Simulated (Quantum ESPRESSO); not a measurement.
The O K edge of atom 2 in NaHO (R3m), with 1 H at 0.97 Å, 3 Na at 2.44 Å and 3 Na at 2.65 Å (7-fold, site symmetry 3m), was computed in 3 ways: full core hole (charged cell), half core hole and no core hole. Program and functional: Quantum ESPRESSO XSpectra, LDA, Lorentzian half width 0.4 eV; cells of 3 and 18 atoms (the run without a hole in the smaller).

Each run is counted from its own lowest empty level or Fermi level and scaled to a mean of 1 over its first 20 eV. (XSpectra's own axis starts at xe0, in the gap; it has been shifted.)

```csv
E (eV),run 1,run 2,run 3
-2.0,0.06,0.04,0.03
-1.5,0.07,0.05,0.04
-1.0,0.09,0.06,0.05
-0.5,0.13,0.08,0.06
0.0,0.22,0.11,0.09
0.5,0.44,0.19,0.14
1.0,0.86,0.29,0.21
1.5,1.41,0.50,0.32
2.0,1.05,0.75,0.50
2.5,1.35,1.05,0.62
3.0,1.64,1.40,0.90
3.5,1.59,1.53,1.12
4.0,1.92,1.79,1.37
4.5,1.36,1.66,1.59
5.0,1.20,1.34,1.38
5.5,1.28,1.31,1.19
6.0,1.73,2.07,2.02
6.5,1.48,1.79,2.03
7.0,1.01,1.19,1.64
7.5,0.73,0.89,1.18
8.0,0.61,0.74,0.95
8.5,0.59,0.67,0.83
9.0,0.68,0.73,0.71
9.5,0.85,0.87,0.86
10.0,1.09,1.26,1.24
10.5,1.12,1.20,1.45
11.0,0.85,0.85,0.92
11.5,0.67,0.68,0.70
12.0,0.67,0.76,0.80
12.5,0.79,0.93,1.01
13.0,0.79,0.83,0.89
13.5,0.66,0.63,0.69
14.0,0.69,0.72,0.70
14.5,0.74,0.71,0.73
15.0,0.72,0.74,0.71
15.5,0.83,0.81,0.77
16.0,0.92,0.94,0.86
16.5,1.03,1.01,1.01
17.0,1.07,1.16,1.17
17.5,1.25,1.30,1.22
18.0,1.18,1.30,1.41
18.5,1.10,1.27,1.47
19.0,0.92,1.07,1.25
19.5,0.72,0.77,1.01
20.0,0.52,0.56,0.72
20.5,0.43,0.49,0.56
21.0,0.47,0.53,0.54
21.5,0.53,0.58,0.61
22.0,0.55,0.58,0.66
22.5,0.52,0.55,0.59
23.0,0.53,0.57,0.57
23.5,0.54,0.57,0.60
24.0,0.52,0.56,0.59
24.5,0.53,0.59,0.67
25.0,0.56,0.60,0.71
25.5,0.58,0.60,0.57
26.0,0.58,0.56,0.57
26.5,0.55,0.57,0.68
27.0,0.56,0.55,0.53
27.5,0.50,0.46,0.42
28.0,0.42,0.40,0.42
28.5,0.44,0.45,0.47
29.0,0.61,0.67,0.71
29.5,0.72,0.68,0.64
30.0,0.58,0.56,0.54
30.5,0.45,0.42,0.45
31.0,0.41,0.43,0.44
31.5,0.50,0.51,0.55
32.0,0.57,0.58,0.58
```

Which run is which?

Run 1: full core hole (charged cell) (area from −2 to 6 eV 7.7, main maxima 1.6 eV (1.41), 2.9 eV (1.70), 4.0 eV (1.93) and 6.1 eV (1.76)). Run 2: half core hole (area from −2 to 6 eV 6.6, main maxima 4.2 eV (1.80), 6.2 eV (2.10), 10.2 eV (1.35) and 18.3 eV (1.31)). Run 3: no core hole (area from −2 to 6 eV 5.3, main maxima 4.6 eV (1.64), 6.2 eV (2.12), 10.4 eV (1.48) and 18.5 eV (1.47)). With each curve scaled to its own mean, the area from −2 to 6 eV with the hole is 7.7 against 5.3, and the centre of weight from −1 to 20 eV moves by -1.1 eV: the hole pulls the absorber's empty states down.

Measured cost of this study's runs, whether or not they are used above (LDA, NaHO, cutoff 62 Ry), all on 4 MPI ranks of Intel Xeon Platinum 8488C (Sapphire Rapids), shared host:

| program | run | atoms | k-mesh | core hole | wall time |
| --- | --- | --- | --- | --- | --- |
| Quantum ESPRESSO's pw.x | SCF | 3 | 9×9×9 | – | 6.4 s |
| Quantum ESPRESSO's xspectra.x | absorption spectrum | 3 | 7×7×7 | – | 29 s |
| Quantum ESPRESSO's pw.x | SCF | 18 | 4×4×4 | FCH | 60 s |
| Quantum ESPRESSO's xspectra.x | absorption spectrum | 18 | 5×4×4 | FCH | 11 min |
| Quantum ESPRESSO's pw.x | SCF | 18 | 4×4×4 | HCH | 69 s |
| Quantum ESPRESSO's xspectra.x | absorption spectrum | 18 | 5×4×4 | HCH | 10 min |

Each time is that of one step. Some steps read the files of earlier runs, which need not all be listed here.

[Banner, clock and machine lines of the logs are left out without a mark of their own.]

[Logs are printed without paths, hosts, clocks, repeated set-up lines and the standing remarks that a program may print on its own settings, such as how far it seeks lower states.]

[Hosts, paths, dates, database ids (printed as entryN), source tags and the programs' standing remarks are cut or masked in the printed files.]

[Lists of maxima count a maximum above −3 eV only where it reaches 4 % of the highest in the window and stands out from its surroundings by 2 % of it (1.5 % where it reaches 55 %); shoulders and weaker maxima are passed over, and of the rest the first, up to two pre-edge ones and the few strongest are named.]

[This study's Quantum ESPRESSO runs used version 7.5.]
